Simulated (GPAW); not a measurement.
# B K edge of LiB (P6_3/mmc): cell size and cost

How large a supercell does the B K edge of LiB (P6_3/mmc) need, and what does it cost? The absorber has 2 B at 1.55 Å (linear, site symmetry -6m2).

The runs were made apart and are set side by side; the one with the holes farthest apart serves as the reference. All curves get a further Gaussian of 1.5 eV full width, so that line shapes and meshes matter less.

## (1) Cost and result by level

| run | hole distance (Å) | k mesh | core time | raw zero (eV) | zero less the added terms (eV) | r.m.s. from the reference after the best shift (%) |
| --- | --- | --- | --- | --- | --- | --- |
| GPAW LDA, 12 atoms | 5.1 | 6×6×6 | 11 min | 189.7 | 184.2 | 4 |
| GPAW LDA, 24 atoms | 6.9 | 4×4×4 | 21 min | 189.8 | 184.2 | - |

Times are from shared hosts. The zero: total-energy differences, less 5.6 eV, the free-atom term for the hole's spin; LDA puts this hole about 2 eV below PBE, itself good to a few eV.

| E (eV) | GPAW LDA, 12 atoms | GPAW LDA, 24 atoms |
| --- | --- | --- |
| -2.00 | 0.00 | 0.00 |
| -1.25 | 0.03 | 0.04 |
| -0.50 | 0.18 | 0.20 |
| 0.25 | 0.48 | 0.51 |
| 1.00 | 0.72 | 0.71 |
| 1.75 | 0.77 | 0.77 |
| 2.50 | 0.85 | 0.89 |
| 3.25 | 1.19 | 1.17 |
| 4.00 | 1.61 | 1.55 |
| 4.75 | 1.68 | 1.70 |
| 5.50 | 1.48 | 1.56 |
| 6.25 | 1.41 | 1.42 |
| 7.00 | 1.52 | 1.43 |
| 7.75 | 1.51 | 1.45 |
| 8.50 | 1.18 | 1.24 |
| 9.25 | 0.84 | 0.91 |
| 10.00 | 0.77 | 0.76 |
| 10.75 | 0.87 | 0.82 |
| 11.50 | 0.94 | 0.92 |
| 12.25 | 0.89 | 0.90 |
| 13.00 | 0.77 | 0.79 |
| 13.75 | 0.63 | 0.66 |
| 14.50 | 0.54 | 0.55 |
| 15.25 | 0.53 | 0.54 |
| 16.00 | 0.61 | 0.61 |
| 16.75 | 0.76 | 0.75 |
| 17.50 | 0.92 | 0.90 |
| 18.25 | 1.05 | 1.02 |
| 19.00 | 1.12 | 1.08 |
| 19.75 | 1.12 | 1.10 |
| 20.50 | 1.08 | 1.09 |
| 21.25 | 1.01 | 1.03 |
| 22.00 | 0.93 | 0.96 |
| 22.75 | 0.88 | 0.89 |
| 23.50 | 0.87 | 0.86 |
| 24.25 | 0.88 | 0.87 |
| 25.00 | 0.88 | 0.89 |
| 25.75 | 0.85 | 0.88 |
| 26.50 | 0.80 | 0.83 |
| 27.25 | 0.74 | 0.75 |
| 28.00 | 0.68 | 0.66 |
| 28.75 | 0.60 | 0.59 |
| 29.50 | 0.54 | 0.53 |
| 30.25 | 0.49 | 0.49 |

## (2) Reading

The smallest cell differs from the reference by 4 % r.m.s. after a shift of 0.0 eV at 0.55 of its cost, so it already gives the shape. Its highest intensity below 16 eV lies at 4.5 eV against 4.7 eV. Whether the reference itself is converged wasn't tested.

 Lifetime broadening is put in by hand, and intensities beyond about 20 eV depend on it. Meshes are coarse enough for small ripples in LiB (P6_3/mmc). Some cells keep the holes under 6.5 Å apart, so shapes are probably not fully converged. The structures are entries of the Materials Project (computed), used as given.

Wall times in the study that this comes from, which may hold more runs than are used here (GPAW, LDA, LiB, cutoff 500 eV), all on 4 MPI ranks of Arm Neoverse V2, shared host:

| run | atoms | k-mesh | spectrum's k-mesh | empty bands | core hole | runs | wall time |
| --- | --- | --- | --- | --- | --- | --- | --- |
| SCF | 4 | 7×7×8 | – | – | – | 2 | 8.2 to 8.7 s each |
| SCF | 24 | 3×3×3 | – | – | – | 1 | 22 s |
| core-level spectrum | 24 | 3×3×3 | 4×4×4 | 156 | XCH | 1 | 5.3 min |
| SCF | 12 | 5×5×5 | – | – | – | 1 | 19 s |
| core-level spectrum | 12 | 5×5×5 | 6×6×6 | 80 | XCH | 1 | 2.9 min |

[Hosts, paths, dates, database ids (printed as entryN), source tags and the programs' standing remarks are cut or masked in the printed files.]
